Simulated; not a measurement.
**Al_i (6-fold void) (+2) in a 56-atom cell of SrAl2S4 (Cccm)**

Aim: the structure, spin and electronic states of Al_i (6-fold void) in SrAl2S4 (Cccm) with charge +2. The model is a cell of 56 host atoms with 1 Al put in.

Method: plane-wave PAW DFT, PBEsol; relaxation and single points of a defect supercell at fixed charge in a uniform background.

### 1. The structure

The cell holds 57 atoms: 8 Sr, 17 Al and 32 S. Its edges and angles: a = 14.695 Å, b = 11.978 Å, c = 11.937 Å, α = 75.8°, β = 52.2°, γ = 52.0°. It derives from SrAl2S4 (space group Cccm). Nearest the centre at fractional (0.356, 0.370, 0.130): Al57 at 0.00 Å, S49 at 2.93 Å, S33 at 2.94 Å, Sr5 at 2.97 Å, Sr8 at 2.97 Å, S37 at 3.02 Å, S54 at 3.07 Å, S51 at 3.18 Å. The cell carries charge +2.

Screening for the image-charge correction: ε∞ = (5.15, 4.65, 4.64), ε0 = (9.32, 8.46, 7.92), from a response run on this crystal (DFPT, PBEsol) at that run's own cell.

The cell's shortest repeat is 11.8 Å.

The total moment is held at 1 μB.

### 2. Geometry, PBEsol

Each atom starts 0.05 Å or so off its site in a random direction. Forces are taken at one point at (¼, ¼, ¼). The cell holds 2 electrons fewer than the neutral one, with a uniform background that keeps it neutral on the whole. The electron count is odd, so at least one spin is unpaired; this run locks the moment at 1 μB.

qp2_M1.relax/input.yaml reads:

```yaml
crystal:
  lattice:
    - [0.0, 10.36681709, 10.41477452]
    - [5.91708563, 0.0, 10.41477452]
    - [5.91708563, 10.36681709, 0.0]
  atoms:
    - { symbol: Sr, position: [0.375, 0.875, 0.125] }
    - { symbol: Sr, position: [0.375, 0.875, 0.625] }
    - { symbol: Sr, position: [0.875, 0.375, 0.125] }
    - { symbol: Sr, position: [0.875, 0.375, 0.625] }
    - { symbol: Sr, position: [0.125, 0.625, 0.375] }
    - { symbol: Sr, position: [0.125, 0.625, 0.875] }
    - { symbol: Sr, position: [0.625, 0.125, 0.375] }
    - { symbol: Sr, position: [0.625, 0.125, 0.875] }
    - { symbol: Al, position: [0.11860939, 0.88139061, 0.11981368] }
    - { symbol: Al, position: [0.11860939, 0.88139061, 0.61981368] }
    - { symbol: Al, position: [0.61860939, 0.38139061, 0.11981368] }
    - { symbol: Al, position: [0.61860939, 0.38139061, 0.61981368] }
    - { symbol: Al, position: [0.38139061, 0.61860939, 0.38018632] }
    - { symbol: Al, position: [0.38139061, 0.61860939, 0.88018632] }
    - { symbol: Al, position: [0.88139061, 0.11860939, 0.38018632] }
    - { symbol: Al, position: [0.88139061, 0.11860939, 0.88018632] }
    - { symbol: Al, position: [0.36981368, 0.13018632, 0.36860939] }
    - { symbol: Al, position: [0.36981368, 0.13018632, 0.86860939] }
    - { symbol: Al, position: [0.86981368, 0.63018632, 0.36860939] }
    - { symbol: Al, position: [0.86981368, 0.63018632, 0.86860939] }
    - { symbol: Al, position: [0.13018632, 0.36981368, 0.13139061] }
    - { symbol: Al, position: [0.13018632, 0.36981368, 0.63139061] }
    - { symbol: Al, position: [0.63018632, 0.86981368, 0.13139061] }
    - { symbol: Al, position: [0.63018632, 0.86981368, 0.63139061] }
    - { symbol: S, position: [0.32363615, 0.67636385, 0.09106717] }
    - { symbol: S, position: [0.32363615, 0.67636385, 0.59106717] }
    - { symbol: S, position: [0.82363615, 0.17636385, 0.09106717] }
    - { symbol: S, position: [0.82363615, 0.17636385, 0.59106717] }
    - { symbol: S, position: [0.17636385, 0.82363615, 0.40893283] }
    - { symbol: S, position: [0.17636385, 0.82363615, 0.90893283] }
    - { symbol: S, position: [0.67636385, 0.32363615, 0.40893283] }
    - { symbol: S, position: [0.67636385, 0.32363615, 0.90893283] }
    - { symbol: S, position: [0.34106717, 0.15893283, 0.07363615] }
    - { symbol: S, position: [0.34106717, 0.15893283, 0.57363615] }
    - { symbol: S, position: [0.84106717, 0.65893283, 0.07363615] }
    - { symbol: S, position: [0.84106717, 0.65893283, 0.57363615] }
    - { symbol: S, position: [0.15893283, 0.34106717, 0.42636385] }
    - { symbol: S, position: [0.15893283, 0.34106717, 0.92636385] }
    - { symbol: S, position: [0.65893283, 0.84106717, 0.42636385] }
    - { symbol: S, position: [0.65893283, 0.84106717, 0.92636385] }
    - { symbol: S, position: [0.41743096, 0.91743096, 0.33256904] }
    - { symbol: S, position: [0.41743096, 0.91743096, 0.83256904] }
    - { symbol: S, position: [0.91743096, 0.41743096, 0.33256904] }
    - { symbol: S, position: [0.91743096, 0.41743096, 0.83256904] }
    - { symbol: S, position: [0.08256904, 0.08256904, 0.16743096] }
    - { symbol: S, position: [0.08256904, 0.08256904, 0.66743096] }
    - { symbol: S, position: [0.58256904, 0.58256904, 0.16743096] }
    - { symbol: S, position: [0.58256904, 0.58256904, 0.66743096] }
    - { symbol: S, position: [0.08256904, 0.58256904, 0.16743096] }
    - { symbol: S, position: [0.08256904, 0.58256904, 0.66743096] }
    - { symbol: S, position: [0.58256904, 0.08256904, 0.16743096] }
    - { symbol: S, position: [0.58256904, 0.08256904, 0.66743096] }
    - { symbol: S, position: [0.41743096, 0.41743096, 0.33256904] }
    - { symbol: S, position: [0.41743096, 0.41743096, 0.83256904] }
    - { symbol: S, position: [0.91743096, 0.91743096, 0.33256904] }
    - { symbol: S, position: [0.91743096, 0.91743096, 0.83256904] }
  supercell: [1, 1, 1]
  defects:
    - { interstitial: { symbol: Al, position: [0.356364, 0.370336, 0.129664] } }
total_charge: 2
basis:
  ecutwfc: 420
  xc_grid: 2
hamiltonian:
  xc: pbesol
kpoints:
  mp_grid: { grid: [1, 1, 1], shift: [0.25, 0.25, 0.25] }
magnetization:
  spin_polarized: true
  initial_magnetization: 1
  spin_locking: { lock_magnetization: hard }
scf:
  occupations: { method: fixed }
  max_iter: 60
output:
  forces: true
  charged_corrections: { epsilon: [5.15, 4.65, 4.64], static_epsilon: [9.32, 8.46, 7.92] }
relax:
  f_tol: 0.02
  max_steps: 80
  random_displacement: { amplitude: 0.05, seed: 1318 }
checkpoint:
  write: "../qp2_M1.relax.run"
  compress: false
  write_wavefunctions: true
  write_every: 100000
```

The run is started by

```
$ dft run input.yaml --threads 4 --pin off --max-ram 7536MiB --backend cpu --events-out ev --progress --plain --runs-dir out
```

Numbers of over 12 decimals in the logs are rounded to 6 here.

Output:

```text
[... repeated set-up lines and file paths are left out, and long positions are rounded to six places ...]
Engine: dft, aarch64-unknown-linux-gnu
Pseudopotentials: kind: paw
Pseudopotential: Sr, paw, valence charge 10, recommended cutoff 420 eV (normal), Sr.paw
Pseudopotential: Al, paw, valence charge 3, recommended cutoff 420 eV (normal), Al.paw
Pseudopotential: S, paw, valence charge 6, recommended cutoff 420 eV (normal), S.paw
Functional definition: PBEsol
  exchange = pbesol_x
  correlation = pbesol_c
Crystal: 57 atoms, lattice volume = 1277.713 Å³
Basis set: ecut = 420 eV, 24919 PW (Γ), exchange–correlation on 200×162×160 points (8 copies of the dense FFT grid, shifted against one another)
Bands: 218, of which v1, the nominal top of the filled ones, is band 161 counted from 1 (160 counted from 0)
Symmetry: 1 space group operations
k-points: 1
Non-local potential: Sr, projectors of the file, l = 0: 3, l = 1: 2, l = 2: 2
Non-local potential: Al, projectors of the file, l = 0: 2, l = 1: 2, l = 2: 1
Non-local potential: S, projectors of the file, l = 0: 2, l = 1: 2, l = 2: 2
PAW form: soft (Blöchl's): semilocal exchange-correlation on the pseudo side does not see the compensation charge
PAW frozen core: Sr, regenerated for the run's functional, and the local potential with it (the file was generated under x = pbe(κ = 0.804, μ = 0.219515), c = pbe(β = 0.066725))
PAW frozen core: Al, regenerated for the run's functional, and the local potential with it (the file was generated under x = pbe(κ = 0.804, μ = 0.219515), c = pbe(β = 0.066725))
PAW frozen core: S, regenerated for the run's functional, and the local potential with it (the file was generated under x = pbe(κ = 0.804, μ = 0.219515), c = pbe(β = 0.066725))
PAW one-centre angular grid: Sr, 110 points (default); XC on 64 Gauss nodes
PAW one-centre angular grid: Al, 110 points (default); XC on 64 Gauss nodes
PAW one-centre angular grid: S, 110 points (default); XC on 64 Gauss nodes
Initial density: superposition of atomic densities (chi_scale 0.1, normalization cell, long waves kept (reshape's long-wave potential 0.06 eV rms))
Starting moments: Σ|m| = 1 μB on 57 of 57 sites
Initial wavefunctions: pseudopotential atomic-orbital guess
Functional: x = pbesol(κ = 0.804, μ = 0.123457), c = pbesol(β = 0.046)
SCF iter   1: F=—  HF=-65276.445574 eV  |F-HF|=—  |Δ(HF+E_count)|=         —  Δρ=1.98e-2 (↑1.94e-2 ↓1.98e-2)  dr2=3.50e1  dr2_m=2.27e-2  M=1.000 μB ∫|m|=1.007 μB  β_m=0.30  ethr=3.10e-3  ⟨swp⟩=8.0  Hψ=1560  notcnv=0  defer=106
preconditioner: auto → Resta (q_TF=auto, 2.167 Å⁻¹)  ε∞=4.0  [insulator: Δε(μ)=0.379 eV  Ē_g=9.568 eV  n_scr=192 (ndim 8)  ℏωp=16.7 eV  f_vac=0.000  ε∞_Penn≈4.0]
spin=Collinear: Resta preconditioning applied to the charge; magnetization (m = ρ↑ − ρ↓) channel mixes plain (no charge-response kernel on spin).
SCF iter   2: F=—  HF=-65269.641208 eV  |F-HF|=—  |Δ(HF+E_count)|=    6.80e0  Δρ=1.40e-2 (↑1.37e-2 ↓1.40e-2)  dr2=1.79e1  dr2_m=9.83e-3  M=1.000 μB ∫|m|=1.009 μB  β_m=0.65  ethr=3.10e-3  ⟨swp⟩=4.5  Hψ=787  notcnv=0  defer=110
SCF iter   3: F=—  HF=-65262.776273 eV  |F-HF|=—  |Δ(HF+E_count)|=    6.86e0  Δρ=2.40e-3 (↑2.39e-3 ↓2.40e-3)  dr2=3.44e-1  dr2_m=5.80e-4  M=1.000 μB ∫|m|=1.035 μB  β_m=0.82  ethr=3.10e-3  ⟨swp⟩=4.5  Hψ=903  notcnv=0  defer=110
SCF iter   4: F=—  HF=-65262.821428 eV  |F-HF|=—  |Δ(HF+E_count)|=   4.52e-2  Δρ=6.37e-4 (↑6.09e-4 ↓6.37e-4)  dr2=3.57e-2  dr2_m=9.13e-5  M=1.000 μB ∫|m|=1.048 μB  β_m=0.85  ethr=1.07e-4  ⟨swp⟩=3.0  Hψ=590  notcnv=0  defer=111
SCF iter   5: F=—  HF=-65262.835100 eV  |F-HF|=—  |Δ(HF+E_count)|=   1.37e-2  Δρ=2.33e-4 (↑2.10e-4 ↓2.33e-4)  dr2=6.57e-3  dr2_m=1.70e-5  M=1.000 μB ∫|m|=1.047 μB  β_m=0.92  ethr=1.11e-5  ⟨swp⟩=3.0  Hψ=560  notcnv=0  defer=111
SCF iter   6: F=—  HF=-65262.843001 eV  |F-HF|=—  |Δ(HF+E_count)|=   7.90e-3  Δρ=1.13e-4 (↑9.57e-5 ↓1.13e-4)  dr2=1.77e-3  dr2_m=4.74e-6  M=1.000 μB ∫|m|=1.046 μB  β_m=0.94  ethr=2.05e-6  ⟨swp⟩=2.0  Hψ=633  notcnv=0  defer=111
SCF iter   7: F=—  HF=-65262.844902 eV  |F-HF|=—  |Δ(HF+E_count)|=   1.90e-3  Δρ=4.27e-5 (↑3.76e-5 ↓4.27e-5)  dr2=2.22e-4  dr2_m=6.51e-7  M=1.000 μB ∫|m|=1.046 μB  β_m=0.95  ethr=5.53e-7  ⟨swp⟩=2.0  Hψ=522  notcnv=0  defer=111
SCF iter   8: F=—  HF=-65262.845266 eV  |F-HF|=—  |Δ(HF+E_count)|=   3.64e-4  Δρ=1.57e-5 (↑1.40e-5 ↓1.57e-5)  dr2=2.41e-5  dr2_m=7.64e-8  M=1.000 μB ∫|m|=1.046 μB  β_m=0.97  ethr=6.91e-8  ⟨swp⟩=2.0  Hψ=618  notcnv=0  defer=111
SCF iter   9: F=-65262.845304 eV  HF=-65262.845304 eV  |F-HF|=1.35e-7  |Δ(HF+E_count)|=   3.84e-5  Δρ=5.84e-6 (↑4.89e-6 ↓5.84e-6)  dr2=3.05e-6  dr2_m=1.07e-8  M=1.000 μB ∫|m|=1.046 μB  ethr=3.12e-9  ⟨swp⟩=4.0  Hψ=1391  notcnv=0
SCF 1 converged in 9 iterations: F = -65262.845304 eV  dr2 = 3.05e-6
  greatest PAW one-centre occupation: 0.986 electrons in one spin orbital (limit 2), on the Sr atom at site 3 (counted from 0), in its partial waves of l = 0
relax step   1: F+E_penalty+E_count = -65262.84530414 eV  Δ(F+E_penalty+E_count) = +0.000e0 eV  max|allowed force component| = 1.842e0 eV/Å  Δτ_max = 0.0000 Å  (9 SCF iters, dr2 threshold 1.00e-5 eV, accepted)
[... the SCF cycles and remarks between the steps are left out from here to the last step ...]
relax step   2: F+E_penalty+E_count = -65264.11828954 eV  Δ(F+E_penalty+E_count) = -1.273e0 eV  max|allowed force component| = 8.238e-1 eV/Å  Δτ_max = 0.1961 Å  (6 SCF iters, dr2 threshold 1.00e-4 eV, accepted)
relax step   3: F+E_penalty+E_count = -65264.78361337 eV  Δ(F+E_penalty+E_count) = -6.653e-1 eV  max|allowed force component| = 3.980e-1 eV/Å  Δτ_max = 0.1954 Å  (6 SCF iters, dr2 threshold 4.24e-5 eV, accepted)
relax step   4: F+E_penalty+E_count = -65264.93399641 eV  Δ(F+E_penalty+E_count) = -1.504e-1 eV  max|allowed force component| = 2.821e-1 eV/Å  Δτ_max = 0.1950 Å  (6 SCF iters, dr2 threshold 3.17e-5 eV, accepted)
relax step   5: F+E_penalty+E_count = -65265.05553641 eV  Δ(F+E_penalty+E_count) = -1.215e-1 eV  max|allowed force component| = 2.018e-1 eV/Å  Δτ_max = 0.2000 Å  (7 SCF iters, dr2 threshold 1.86e-5 eV, accepted)
relax step   6: F+E_penalty+E_count = -65265.10577715 eV  Δ(F+E_penalty+E_count) = -5.024e-2 eV  max|allowed force component| = 1.764e-1 eV/Å  Δτ_max = 0.1943 Å  (7 SCF iters, dr2 threshold 2.05e-5 eV, accepted)
relax step   7: F+E_penalty+E_count = -65265.12284628 eV  Δ(F+E_penalty+E_count) = -1.707e-2 eV  max|allowed force component| = 1.419e-1 eV/Å  Δτ_max = 0.2000 Å  (6 SCF iters, dr2 threshold 1.59e-5 eV, accepted)
relax step   8: F+E_penalty+E_count = -65265.12081742 eV  Δ(F+E_penalty+E_count) = +2.029e-3 eV  max|allowed force component| = 1.743e-1 eV/Å  Δτ_max = 0.1336 Å  (6 SCF iters, dr2 threshold 1.30e-5 eV, rejected (line search))
relax step   9: F+E_penalty+E_count = -65265.14061203 eV  Δ(F+E_penalty+E_count) = -1.777e-2 eV  max|allowed force component| = 4.478e-2 eV/Å  Δτ_max = 0.0653 Å  (7 SCF iters, accepted)
relax step  10: F+E_penalty+E_count = -65265.14532450 eV  Δ(F+E_penalty+E_count) = -4.712e-3 eV  max|allowed force component| = 2.008e-2 eV/Å  Δτ_max = 0.1000 Å  (7 SCF iters, accepted)
relax step  11: F+E_penalty+E_count = -65265.14685013 eV  Δ(F+E_penalty+E_count) = -1.526e-3 eV  max|allowed force component| = 4.859e-2 eV/Å  Δτ_max = 0.0982 Å  (7 SCF iters, accepted)
relax step  12: F+E_penalty+E_count = -65265.14783376 eV  Δ(F+E_penalty+E_count) = -9.836e-4 eV  max|allowed force component| = 2.463e-2 eV/Å  Δτ_max = 0.0145 Å  (6 SCF iters, dr2 threshold 4.75e-7 eV, accepted)
relax step  13: F+E_penalty+E_count = -65265.14831160 eV  Δ(F+E_penalty+E_count) = -4.778e-4 eV  max|allowed force component| = 1.261e-2 eV/Å  Δτ_max = 0.0146 Å  (6 SCF iters, accepted)
SCF iter   1: F=—  HF=-65265.148296 eV  |F-HF|=—  |Δ(HF+E_count)|=         —  Δρ=1.81e-4 (↑1.81e-4 ↓1.79e-4)  dr2=3.26e-3  dr2_m=2.93e-5  M=1.000 μB ∫|m|=1.049 μB  β_m=0.30  ethr=1.06e-5  ⟨swp⟩=6.0  Hψ=823  notcnv=0  defer=111
SCF iter   2: F=—  HF=-65265.147884 eV  |F-HF|=—  |Δ(HF+E_count)|=   4.12e-4  Δρ=1.25e-4 (↑1.25e-4 ↓1.24e-4)  dr2=1.36e-3  dr2_m=1.36e-5  M=1.000 μB ∫|m|=1.050 μB  β_m=0.57  ethr=1.01e-6  ⟨swp⟩=1.5  Hψ=453  notcnv=0  defer=111
SCF iter   3: F=—  HF=-65265.147596 eV  |F-HF|=—  |Δ(HF+E_count)|=   2.88e-4  Δρ=2.84e-5 (↑2.69e-5 ↓2.84e-5)  dr2=3.79e-5  dr2_m=5.08e-7  M=1.000 μB ∫|m|=1.050 μB  β_m=0.68  ethr=4.24e-7  ⟨swp⟩=2.0  Hψ=635  notcnv=0  defer=111
SCF iter   4: F=—  HF=-65265.148619 eV  |F-HF|=—  |Δ(HF+E_count)|=   1.02e-3  Δρ=7.57e-6 (↑7.01e-6 ↓7.57e-6)  dr2=3.08e-6  dr2_m=9.20e-8  M=1.000 μB ∫|m|=1.050 μB  β_m=0.73  ethr=1.18e-8  ⟨swp⟩=2.5  Hψ=641  notcnv=0  defer=111
SCF iter   5: F=—  HF=-65265.148620 eV  |F-HF|=—  |Δ(HF+E_count)|=   9.02e-7  Δρ=2.39e-6 (↑2.39e-6 ↓2.06e-6)  dr2=2.32e-7  dr2_m=1.48e-8  M=1.000 μB ∫|m|=1.050 μB  β_m=0.87  ethr=9.60e-10  ⟨swp⟩=2.5  Hψ=587  notcnv=0  defer=111
iter 6 did not close the SCF: its close was put off for a magnetic moment that had not settled (scf_convergence_deferred on its scf_iter line)
SCF iter   6: F=-65265.148620 eV  HF=-65265.148620 eV  |F-HF|=1.08e-9  |Δ(HF+E_count)|=   1.79e-7  Δρ=6.51e-7 (↑6.51e-7 ↓6.36e-7)  dr2=3.11e-8  dr2_m=5.50e-10  M=1.000 μB ∫|m|=1.050 μB  β_m=0.85  ethr=3.12e-11  ⟨swp⟩=4.5  Hψ=1392  notcnv=0
SCF iter   7: F=-65265.148620 eV  HF=-65265.148620 eV  |F-HF|=2.71e-9  |Δ(HF+E_count)|=   1.15e-8  Δρ=1.53e-7 (↑1.52e-7 ↓1.53e-7)  dr2=1.83e-9  dr2_m=2.05e-11  M=1.000 μB ∫|m|=1.050 μB  ethr=9.68e-12  ⟨swp⟩=2.0  Hψ=1078  notcnv=0
SCF 14 converged in 7 iterations: F = -65265.148620 eV  dr2 = 1.83e-9
relax step  14: F+E_penalty+E_count = -65265.14862005 eV  Δ(F+E_penalty+E_count) = -3.084e-4 eV  max|allowed force component| = 6.692e-3 eV/Å  Δτ_max = 0.0290 Å  (7 SCF iters, accepted)
NSCF: frozen V_eff on 1 k-points
the band table was solved once a step of the walk had ended and its energy, with any forces and stress, was formed, with the checks that follow a solve (2456 applications of the Hamiltonian). They found nothing against the state; [...]
SCF converged after 7 iterations
Stability checked in part: among states of this total moment the steps that led to this state did not find it unstable. No probe was made; neither looks for a lower state of another moment (fixed_total_moment; see scf.lower_state_search)
Magnetization: 1.0000 μB (161.0000 up, 160.0000 down)
Absolute magnetization: 1.0496 μB (∫|ρ↑−ρ↓|, with the PAW one-centre terms)
Spin contamination: 0.0029 ħ² per cell (⟨S²⟩ above its minimum at these occupations)
Per-site moments (μB) at R_I (Å): [(0.00122551, 1.246149), (0.000527662, 1.256893), (0.000642284, 1.254934), [... 54 left out ...]
Free energy (F): -65265.148620 eV
Harris-Foulkes:  -65265.148620 eV  (|F-HF|=2.71e-9)
Internal energy: -65265.148620 eV  (E = F + TS)
E sigma→0 (E₀):  -65265.148620 eV
Fermi energy:    5.639447 (↑ 5.639447, ↓ 4.602137) eV
--- Per-component energies (eV) ---
  E_band       = -938.457843
  E_kinetic    = 5781.063628
  E_local      = -10134.906524  (includes V_loc(G=0)·N_el)
  E_nonlocal   = 2709.202129
  E_hartree    = 2924.613241
  E_xc         = -5122.439438
  E_vxc        = -4588.476712  (∫ρ·V_xc dr)
  E_paw        = -47580.625119  (= ΣΔE_a)
  E_vpaw       = -554.566859  (= ΣTr[D̂ρ^β])
  E_aug_tail   = -0.000001  (compensation charges beyond the density's cutoff)
  E_ewald      = -13845.439055
  E_core_change = 3.382520  (= ΣΔE_core)
  E_smearing   = -0.000000  (= −TS)
  E_closure    = -0.000000  (closes the sum)
  E_deformation_potential = 24.966426  (in the stress; not in F)
  Σ components = -65265.148620   (vs F -65265.148620, Δ=0.00e0)
--- Forces (eV/Å), atoms counted from 1 ---
  atom   1  Sr     0.00099701     0.00187915     0.00034354
  atom   2  Sr    -0.00017112    -0.00079810    -0.00108046
  [... 2 atoms left out ...]
  atom   5  Sr    -0.00358198    -0.00347309     0.00061266
  [... 2 atoms left out ...]
  atom   8  Sr    -0.00005066     0.00058667     0.00134278
  [... 12 atoms left out ...]
  atom  21  Al    -0.00102451     0.00049210     0.00345647
  [... 11 atoms left out ...]
  atom  33  S      0.00316858    -0.00323389     0.00420095
  [... 3 atoms left out ...]
  atom  37  S     -0.00061502     0.00038478     0.00145518
  [... 11 atoms left out ...]
  atom  49  S      0.00669273    -0.00601910     0.00062671
  [... 1 atom left out ...]
  atom  51  S     -0.00361320     0.00400497     0.00273340
  [... 1 atom left out ...]
  atom  53  S     -0.00071650     0.00053164     0.00312475
  atom  54  S      0.00257457    -0.00044685    -0.00356999
  [... 2 atoms left out ...]
  atom  57  Al    -0.00650075     0.00018811    -0.00150418
  max |Σ_I F_I| component: 3.05e-5 eV/Å
--- Charged-cell corrections in eV (Makov–Payne, q = +2.000 e, ε = [9.320, 8.460, 7.920]) ---
  F (periodic)     = -65265.148620  (uncorrected; the corrections below are reported, never added to it)
  E_corr1          = +0.892876  (monopole, q²α_M/2ε̄L, of the cell on which ε is isotropic)
  F Makov-Payne    = -65264.255744  (F + E_corr1; no measured alignment; for a localised charge, not one spread in a band: unchecked)
  no potential alignment in this run, which stands beside a crystal: run the host's input off dft write-host-input, and read the two finished runs by dft place-levels (neither reads a slab, a wire or a sheet, whose cell leaves a vacuum)
--- Band table (eV) ---
  k-point 0 ↑: bands = ["-28.8485", "-28.8445", "-28.8367", "-28.8281", [... 210 left out ...] "10.8159", "10.8506", "10.8958", "10.9355"]
  k-point 0 ↓: bands = ["-28.8482", "-28.8419", "-28.8364", "-28.8253", [... 210 left out ...] "10.8287", "10.8665", "10.9085", "10.9494"]
--- Relaxed structure (14 steps of the walk, 13 accepted, 0 SCFs on fresh bases) ---
  F+E_penalty+E_count = -65265.14862005 eV   max|allowed force component| = 6.692e-3 eV/Å
  atoms:
    - { symbol: Sr, position: [0.377104, 0.868175, 0.122818] }
    - { symbol: Sr, position: [0.379676, 0.867321, 0.628009] }
    [... 2 atoms left out ...]
    - { symbol: Sr, position: [0.104653, 0.657962, 0.395872] }
    [... 2 atoms left out ...]
    - { symbol: Sr, position: [0.655449, 0.106415, 0.844792] }
    [... 12 atoms left out ...]
    - { symbol: Al, position: [0.114739, 0.367424, 0.134109] }
    [... 11 atoms left out ...]
    - { symbol: S, position: [0.332886, 0.163677, 0.080332] }
    [... 3 atoms left out ...]
    - { symbol: S, position: [0.162879, 0.334201, 0.423019] }
    [... 11 atoms left out ...]
    - { symbol: S, position: [0.104125, 0.554897, 0.172883] }
    [... 1 atom left out ...]
    - { symbol: S, position: [0.556326, 0.103698, 0.167794] }
    [... 1 atom left out ...]
    - { symbol: S, position: [0.409837, 0.423163, 0.331748] }
    - { symbol: S, position: [0.421188, 0.411695, 0.837808] }
    [... 2 atoms left out ...]
    - { symbol: Al, position: [0.322651, 0.329402, 0.173735] }
```

Elapsed: 5.4 min, on 4 threads of Arm Neoverse V1, shared host; peak memory 3.1 GiB; 21 min of CPU time.

[end of part 1 of 2]

[Logs are printed without paths, hosts, clocks, repeated set-up lines and the standing remarks that a program may print on its own settings, such as how far it seeks lower states.]

[Hosts, paths, dates, database ids (printed as entryN), source tags and the programs' standing remarks are cut or masked in the printed files.]

[A defect's name tells the site on which it was built; relaxed atoms can leave that site.]

[For some hosts the program warned that the k-mesh of the response run may be too coarse for force constants and the static dielectric constant; such warnings are not shown here.]
